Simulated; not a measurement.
# The substitutional impurity Sn_C in C (Fd-3m) at charge −1, part 2 of 2

Aim: the structure, spin and electronic states of Sn_C in C (Fd-3m) with charge −1. The model is a cell of 128 host atoms with 1 C taken out and 1 Sn put in.

Plane-wave PAW DFT, PBEsol; relaxation and single points of a defect supercell at fixed charge in a uniform background.

So far: The structure; Geometry, PBEsol.

**3. Single point on the relaxed structure**

Level of this step: plane-wave PAW DFT, PBEsol; single point of a charged defect supercell on the structure relaxed with PBEsol; PAW set soft_1.

The relaxed structure is kept and the sampling changed to a 2×2×2 shifted mesh. This run also reports how far each state near the gap is spread, and the spin density at the nuclei.

The sampling is now a 2×2×2 shifted mesh.

Contents of qm1_M1.point/input.yaml:

```yaml
crystal:
  checkpoint: "../qm1_M1.relax.run"
  host: checkpoint
total_charge: -1
basis:
  ecutwfc: 420
  xc_grid: 2
hamiltonian:
  xc: pbesol
  pseudopotentials: { kind: paw, paw: { folder: soft_1 }, xc_functional: pbe }
kpoints:
  mp_grid: { grid: [2, 2, 2], shift: [0.5, 0.5, 0.5] }
magnetization:
  spin_polarized: true
  initial_magnetization: 1
  spin_locking: { lock_magnetization: hard }
scf:
  occupations: { method: fermi_dirac, width: 0.01 }
  max_iter: 80
output:
  forces: true
  eigenvalues: true
  charged_corrections:
    epsilon: 5.87
    static_epsilon: 5.87
    defect_position: [0.5, 0.5, 0.5]
  eigenstates: { localisation: true }
  populations: true
  efg: {}
  band_densities: [{ bands: [v1, v1] }, { bands: [c1, c1] }]
  write_density: true
  write_potential: true
  volumetric_format: npy
checkpoint:
  read: "../qm1_M1.relax.run"
  write: "../qm1_M1.point.run"
  compress: false
  write_wavefunctions: false
  write_every: 100000
```

On the command line:

```sh
> dft run input.yaml --threads 4 --pin off --max-ram 7536MiB --backend cpu --events-out ev --progress --plain --runs-dir out
```

Numbers of over 12 decimals in the logs are rounded to 6 here.

Output:

```text
[...]
crystal.checkpoint: the structure is that of <dir>, a `relax` run, at its step 8: its result, under pbesol at a charge of -1 e; 128 atoms read, 0 with a starting moment; crystal.structure_sha256 for this input is
Sn: output.efg is read without spin–orbit coupling, which moves field gradients at and beside such atoms by some per cent and up to a factor of two; PAW files take it under magnetization.noncollinear and magnetization.spin_orbit
[...]
Crystal: 128 atoms, lattice volume = 718.100 Å³
Basis set: ecut = 420 eV, 14163 PW (Γ), exchange–correlation on 144×144×144 points (8 copies of the dense FFT grid, shifted against one another)
Bands: 390, of which v1, the nominal top of the filled ones, is band 262 counted from 1 (261 counted from 0)
Symmetry: 1 space group operations
[...]
k-points: 4 of 8 (time reversal used)
[...]
Starting moments: Σ|m| = 1 μB on 128 of 128 sites; this step starts from the density that it was given
[...]
iter 1 solved again at ethr=9.63e-6 eV; its pass at ethr=3.10e-3 eV (dr2=5.04e-2 eV) is discarded
[...]
SCF iter   7: F=-37244.914500 eV  HF=-37244.914500 eV  |F-HF|=6.69e-10  |Δ(HF+E_count)|=   1.81e-8  Δρ=3.77e-7 (↑3.59e-7 ↓3.77e-7)  dr2=2.79e-9  dr2_m=9.35e-11  M=1.000 μB ∫|m|=1.000 μB  ethr=8.44e-12  ⟨swp⟩=7.0  Hψ=13426  notcnv=0
SCF 1 converged in 7 iterations: F = -37244.914500 eV  dr2 = 2.79e-9
[...]
SCF converged after 7 iterations
Stability checked in part: among states of this total moment the steps that led to this state did not find it unstable. No probe was made; neither looks for a lower state of another moment (fixed_total_moment; see scf.lower_state_search)
Magnetization: 1.0000 μB (262.0000 up, 261.0000 down)
Absolute magnetization: 1.0001 μB (∫|ρ↑−ρ↓|, with the PAW one-centre terms)
[...]
Per-site moments (μB) at R_I (Å): [(0.00203366, 0.634777), (0.00227903, 0.634367), (0.00265272, 0.633757), [... 125 left out ...]
Free energy (F): -37244.914500 eV
[...]
Internal energy: -37244.909118 eV  (E = F + TS)
E sigma→0 (E₀):  -37244.911809 eV
Entropy (-TS):   -0.005383 eV (-0.042 meV/atom)
Fermi energy:    18.189254 (↑ 18.203708, ↓ 16.168442) eV
[...]
--- Forces (eV/Å), atoms counted from 1 ---
  atom   1  C     -0.00260418     0.04838640    -0.00204116
  atom   2  C     -0.01463159    -0.04645147    -0.01456695
  [... 51 atoms left out ...]
  atom  54  C      0.15690066     0.06163857    -0.00238651
  atom  55  C      0.02751135    -0.03971185     0.11427864
  [... 5 atoms left out ...]
  atom  61  C     -0.07752365     0.24779672     0.20205615
  [... 16 atoms left out ...]
  atom  78  C     -0.07207499    -0.04465651    -0.06521473
  [... 5 atoms left out ...]
  atom  84  C     -0.00633626     0.05598140     0.15061583
  atom  85  Sn     0.00039621     0.06077318     0.01114807
  atom  86  C     -0.07326742    -0.12139853    -0.07681348
  atom  87  C     -0.01259030    -0.02209867    -0.11120464
  [... 5 atoms left out ...]
  atom  93  C      0.03966601     0.01075672     0.03601523
  [... 23 atoms left out ...]
  atom 117  C     -0.11964516    -0.02522461    -0.01587381
  [... 11 atoms left out ...]
  max |Σ_I F_I| component: 1.20e-5 eV/Å
--- PAW observables at the nuclei: V_zz in 10²¹ V/m², potentials from the cell's mean, atoms counted from 1 ---
  [... 106 lines on atoms farther from the defect left out ...]
  atom  54  C  V_zz =    -3.360141   η = 0.0144   by run symmetry: allowed
            electrostatic potential = -421.180747 V   contact ρ = 859.727725 e/Å³   contact ρ_s (e/Å³): all electrons +0.070004, valence +0.069754
  atom  55  C  V_zz =    -0.791410   η = 0.1451   by run symmetry: allowed
[...]
atom  61  C  V_zz =    -0.835776   η = 0.1844   by run symmetry: allowed
[...]
atom  78  C  V_zz =    -3.369168   η = 0.0175   by run symmetry: allowed
[...]
atom  84  C  V_zz =    -3.360788   η = 0.0129   by run symmetry: allowed
[...]
atom  85  Sn V_zz =    +0.465505   η = 0.3485   by run symmetry: allowed
[...]
atom  86  C  V_zz =    -3.364854   η = 0.0048   by run symmetry: allowed
[...]
atom  87  C  V_zz =    -0.803467   η = 0.1796   by run symmetry: allowed
[...]
atom  93  C  V_zz =    -0.790788   η = 0.1514   by run symmetry: allowed
[...]
atom 117  C  V_zz =    -0.804150   η = 0.1815   by run symmetry: allowed
[...]
--- Charged-cell corrections in eV (Makov–Payne, q = -1.000 e, ε = 5.870) ---
[...]
E_corr1          = +0.395605  (monopole, q²α_M/2εL)
[...]
--- Band table (eV; the first three rows and the last of 8) ---
[...]
[... further k-points left out ...]
--- Löwdin populations: 128 sites ---
  site symbol       q [e]    m [muB]
     0      C      3.9938     0.0053
     1      C      3.9946     0.0057
  [... 51 atoms left out ...]
    53      C      4.3230     0.0049
    54      C      3.9952     0.0076
  [... 5 atoms left out ...]
    60      C      3.9949     0.0077
  [... 16 atoms left out ...]
    77      C      4.3232     0.0049
  [... 5 atoms left out ...]
    83      C      4.3230     0.0049
    84     Sn     12.5379     0.0179
    85      C      4.3213     0.0029
    86      C      3.9947     0.0063
  [... 5 atoms left out ...]
    92      C      3.9951     0.0064
  [... 23 atoms left out ...]
   116      C      3.9946     0.0063
  [... 11 atoms left out ...]
  spilling = 0.003403 (of n_electrons = 523.000000)
--- Band densities, each state counted as filled ---
  window                                       electrons  max residual (eV)  cut levels
  bands: [v1, v1]                    1.000000 + 1.000000             3.6e-4           0
  bands: [c1, c1]                    1.000000 + 1.000000             3.6e-4           0
```

It took 4.4 min on 4 threads of Arm Neoverse V1, shared host; peak memory 5.6 GiB; 18 min of CPU time.

Under PBEsol at a 2×2×2 shifted mesh the largest force component on this structure is 0.37 eV/Å, so it isn't at rest in these settings.

States next to the filling edge at the first k-point, on the run's own zero (eigenstates.tsv). The participation number counts the atoms that a state is spread over, of 128; bands count from 0.

| spin | band | energy (eV) | occupation | participation | largest share on | share |
| --- | --- | --- | --- | --- | --- | --- |
| down | 255 | 12.906 | 1.00 | 91.9 | C86 | 0.05 |
| down | 256 | 13.281 | 1.00 | 72.9 | C54 | 0.07 |
| down | 257 | 13.282 | 1.00 | 71.9 | C78 | 0.07 |
| down | 258 | 13.790 | 1.00 | 15.0 | C86 | 0.21 |
| down | 259 | 14.159 | 1.00 | 21.5 | C78 | 0.17 |
| down | 260 | 14.168 | 1.00 | 21.5 | C54 | 0.13 |
| down | 261 | 18.262 | 0.00 | 112.6 | C52 | 0.02 |
| down | 262 | 18.351 | 0.00 | 111.9 | C77 | 0.02 |
| down | 263 | 18.381 | 0.00 | 116.8 | C43 | 0.02 |
| down | 264 | 18.418 | 0.00 | 116.9 | C118 | 0.01 |
| down | 265 | 18.424 | 0.00 | 116.9 | C94 | 0.02 |
| up | 255 | 12.896 | 1.00 | 92.0 | C86 | 0.05 |
| up | 256 | 13.272 | 1.00 | 72.8 | C54 | 0.07 |
| up | 257 | 13.272 | 1.00 | 71.9 | C78 | 0.07 |
| up | 258 | 13.780 | 1.00 | 15.0 | C86 | 0.21 |
| up | 259 | 14.150 | 1.00 | 21.5 | C78 | 0.17 |
| up | 260 | 14.158 | 1.00 | 21.5 | C54 | 0.13 |
| up | 261 | 18.238 | 0.03 | 112.1 | C52 | 0.02 |
| up | 262 | 18.328 | 0.00 | 110.7 | C77 | 0.02 |
| up | 263 | 18.358 | 0.00 | 116.5 | C43 | 0.02 |
| up | 264 | 18.399 | 0.00 | 116.5 | C118 | 0.01 |
| up | 265 | 18.405 | 0.00 | 116.7 | C94 | 0.02 |

Valence electrons by atom (Löwdin), nearest atoms first, with the excess over far atoms of the same element, which can also hold differences between inequivalent host sites (the log counts sites from 0):

| atom | distance from the centre (Å) | electrons | excess |
| --- | --- | --- | --- |
| Sn85 | 0.00 | 12.538 | - |
| C54 | 1.87 | 4.323 | 0.328 |
| C86 | 1.88 | 4.321 | 0.326 |
| C84 | 1.88 | 4.323 | 0.328 |
| C78 | 1.88 | 4.323 | 0.328 |
| C93 | 2.58 | 3.995 | 0.000 |
| C55 | 2.59 | 3.995 | 0.000 |
| C87 | 2.59 | 3.995 | 0.000 |

The atoms' spheres hold 0.36 of the 1 μB, none over 0.01 μB.

Contact couplings A = (2/3) μ0 ge μB gN μN ρs / (2S h), for each element's most abundant magnetic isotope:

| atom | isotope | distance from the centre (Å) | contact spin density (e/Å³) | A (MHz) |
| --- | --- | --- | --- | --- |
| Sn85 | 119Sn | 0.00 | 0.175 | -43.4 |
| C43 | 13C | 6.15 | 0.147 | 24.4 |
| C52 | 13C | 2.96 | 0.128 | 21.4 |
| C119 | 13C | 4.36 | 0.122 | 20.4 |
| C46 | 13C | 2.96 | 0.121 | 20.1 |
| C76 | 13C | 2.96 | 0.121 | 20.1 |
| C125 | 13C | 4.36 | 0.115 | 19.1 |
| C95 | 13C | 4.36 | 0.115 | 19.1 |
| C35 | 13C | 4.35 | 0.112 | 18.7 |
| C128 | 13C | 5.82 | 0.112 | 18.7 |

Electrostatic potential energy in the ac plane at fractional y = 0.500, through the centre, with atoms of C and Sn within 0.45 Å of it. With pseudopotentials it is smooth inside the atoms' cores, unlike the true potential.

Ten even steps from '_' (-45 eV) to '@' (14 eV), each cell a mean:
```
__::##@@@@%%==..::##@@@@%%==..::##@@@@%%==__::##@@@@%%==
****%%@@@@@@%%##**%%@@@@@@%%****%%@@@@@@%%****%%@@@@@@@@
%%####@@@@@@@@%%####@@@@@@@@%%####@@@@@@@@%%####@@@@@@@@
%%**==**%%%%%%%%**==**@@%%%%%%**==**%%%%%%%%**==**%%%%%%
++##****##==::++##****%%++::==******%%**--==##++**##++--
__==%%%%%%==____==%%%%@@**..__--##%%%%++____--%%%%%%++__
__::##@@@@%%--..--%%@@@@%%++..::##@@@@%%==..::##@@@@%%==
****%%@@@@@@%%####%%@@@@@@@@####%%@@@@@@@@##**%%@@@@@@@@
%%####@@@@@@@@####%%@@@@%%@@@@%%##%%@@@@@@@@####@@@@@@@@
%%++==##%%%%%%##**##%%##++++##%%##**%%%%%%%%**==**%%%%%%
++**++**##==--++##%%%%++**##****##%%%%**--==****++##++--
__==##%%%%==____++%%@@****@@@@##++%%@@**..__::##%%%%++__
..::##@@@@%%--..--%%@@%%**##@@%%++##@@%%++....**@@@@%%==
****%%@@@@@@%%**##%%@@@@%%**++++++##@@@@@@##**%%@@@@@@%%
%%####@@@@@@@@%%####@@@@@@@@%%####%%@@@@@@@@####@@@@@@@@
%%**==**@@@@%%%%**==**@@@@@@@@%%%%%%@@@@@@%%**==**%%@@%%
++##****##++--++##****%%**==**%%**##%%##==**##****##**--
__==%%%%%%++____==%%%%%%++____==####%%**..__==%%%%%%++__
..::##@@@@%%==..::##@@@@%%--__..##@@@@%%==__..**@@@@%%==
****%%@@@@@@%%****%%@@@@@@%%++++##@@@@@@%%**++##@@@@@@%%
%%####@@@@@@@@%%####@@@@@@@@%%####@@@@@@@@@@####@@@@@@@@
%%**==**%%%%%%%%**==**@@%%%%%%**==##@@@@%%%%**==**%%%%%%
++##****%%++--++##****%%++--++**++++%%**--++##++++##**--
__==%%%%%%++____==%%%%%%++____--%%%%%%++____==%%%%%%++__
```
Columns run along a (10.1 Å; values clipped at the 3rd and 97th percentile), rows up along c (10.1 Å). Atoms in or near the plane, at fractional coordinates: C at (0.00, 0.00), C at (0.00, 0.25), C at (0.00, 0.50), C at (0.00, 0.75), C at (0.25, 0.00), C at (0.25, 0.25), C at (0.24, 0.50), C at (0.24, 0.76), C at (0.50, 0.00), C at (0.50, 0.24), Sn at (0.50, 0.50), C at (0.50, 0.76), C at (0.75, 0.00), C at (0.76, 0.24) and more.

Valence density in the ac plane at fractional y = 0.500, through the centre, with atoms of C and Sn within 0.45 Å of it. It is the smooth field of the valence electrons, not physical close to the nuclei.

Values in units of 1e0 e/Å³, 13 rows by 16 columns, each cell a mean:
```
1.6 0.8 0.3 0.8 1.5 0.8 0.3 0.8 1.6 0.8 0.3 0.8 1.5 0.8 0.3 0.8
1.0 1.1 0.5 0.4 0.9 1.0 0.5 0.4 1.0 1.1 0.5 0.4 0.9 1.0 0.5 0.4
1.4 1.1 1.2 1.5 1.4 1.1 1.0 1.4 1.5 1.2 1.1 1.4 1.4 1.2 1.1 1.4
1.6 0.8 0.4 1.1 1.6 0.7 0.4 0.9 1.6 0.9 0.4 1.0 1.6 0.8 0.4 1.0
1.0 0.9 0.3 0.5 1.0 0.7 0.3 0.4 0.8 1.0 0.5 0.3 0.9 1.0 0.3 0.3
1.3 1.2 1.1 1.2 1.2 0.9 1.1 3.6 2.4 1.0 1.0 1.2 1.3 1.2 1.1 1.1
1.7 0.9 0.7 1.4 1.6 0.7 0.7 5.6 8.6 1.9 0.5 1.2 1.7 1.0 0.6 1.3
1.1 0.9 0.3 0.4 1.1 0.8 0.2 0.7 2.2 1.3 0.3 0.3 1.1 0.9 0.3 0.4
1.0 1.2 0.9 0.8 1.0 1.1 0.8 0.6 0.8 0.9 0.7 0.6 0.9 1.1 0.9 0.8
1.6 1.0 0.8 1.5 1.6 1.0 0.8 1.5 1.6 1.1 0.9 1.5 1.6 1.0 0.8 1.5
1.4 0.8 0.2 0.5 1.4 0.8 0.2 0.6 1.5 0.9 0.3 0.6 1.4 1.0 0.3 0.5
0.9 1.1 0.7 0.5 0.9 1.1 0.6 0.5 1.0 1.1 0.6 0.5 0.9 1.2 0.7 0.5
1.5 1.1 1.0 1.5 1.5 1.1 1.0 1.5 1.6 1.1 1.0 1.5 1.5 1.1 1.1 1.6
```
Columns run along a (10.1 Å), rows up along c (10.1 Å). Atoms in or near the plane, at fractional coordinates: C at (0.00, 0.00), C at (0.00, 0.25), C at (0.00, 0.50), C at (0.00, 0.75), C at (0.25, 0.00), C at (0.25, 0.25), C at (0.24, 0.50), C at (0.24, 0.76), C at (0.50, 0.00), C at (0.50, 0.24), Sn at (0.50, 0.50), C at (0.50, 0.76), C at (0.75, 0.00), C at (0.76, 0.24) and more.

From the caveats of place-levels on the PBEsol run of this state at a 2×2×2 shifted mesh, each cut to its opening words:

- charge −1 (1 μB): it parts from the run at its places by a charge that spreads by about 4 Å along one vector (1.4 Å or more is wide), by its potential at epsilon 5.87, taken for [...]
- charge −1 (1 μB): a band-filling correction moves a carrier to the host's band edge, which changes its energy by -0.501 eV
- charge −1 (1 μB): its moments are held at its close (magnetization.spin_locking), by a field of 0.014 eV a Bohr magneton, and its energy and levels are of the state that this [...]

**4. Results**

| Property | Result |
| --- | --- |
| charge | −1 |
| total moment | 1.00 μB, locked in the input |
| energy gained in the first finished relaxation of this state as set up | 23.42 eV, from the randomly displaced start |
| largest displacement from the ideal sites | 0.34 Å |
| neighbours of Sn85 | C 1.88, C 1.88, C 1.88, C 1.88, C 2.59, C 2.59, C 2.59, C 2.59, C 2.59, C 2.59, C 2.59, C 2.59, C 2.59, C 2.59 Å |
| move of Sn85 off its site | 0.00 Å |
| states at the filling edge | filled in part |

**Reading.** At charge −1 the cell relaxes by 23.42 eV from its start (a figure that depends in part on that start) in its first finished relaxation; after the last one (PBEsol) atoms stand up to 0.34 Å from the ideal sites. place-levels (PBEsol) holds charge −1 at 1 μB, and puts (0/−1) at 4.06 eV (with band filling) above the valence top, with a gap of 4.02 eV. The energy fell by 23.424 eV from the randomly displaced start; against the sites as typed, C86 ends farthest off, by 0.34 Å, once the mean shift is taken out. Against a neutral run at the same places, place-levels reads the difference in charge as wide (3.96 Å where it is widest against the cell, wide from 1.42 Å); the carrier so read can be that of either run. Under PBEsol at a 2×2×2 shifted mesh, some levels at the filling edge are filled in part, under a smearing of 0.01 eV. Under PBEsol at a 2×2×2 shifted mesh, the place-levels run that reads this state adds a band-filling term of -0.50 eV, which it does where it finds carriers beyond a band edge of the host. Under PBEsol the spin or a carrier reads as spread out; as far as it is, those hyperfine couplings shrink as the cell grows and aren't those of a centre alone. What this leaves open: PBEsol makes the gap too small and tends to spread out bound carriers; spin–orbit coupling, which can matter with heavy atoms, is left out; force components of up to 0.37 eV/Å remain in a run at the final settings.

[Logs are printed without paths, hosts, clocks, repeated set-up lines and the standing remarks that a program may print on its own settings, such as how far it seeks lower states.]

[Hosts, paths, dates, database ids (printed as entryN), source tags and the programs' standing remarks are cut or masked in the printed files.]

[A defect's name tells the site on which it was built; relaxed atoms can leave that site.]

[For some hosts the program warned that the k-mesh of the response run may be too coarse for force constants and the static dielectric constant; such warnings are not shown here.]
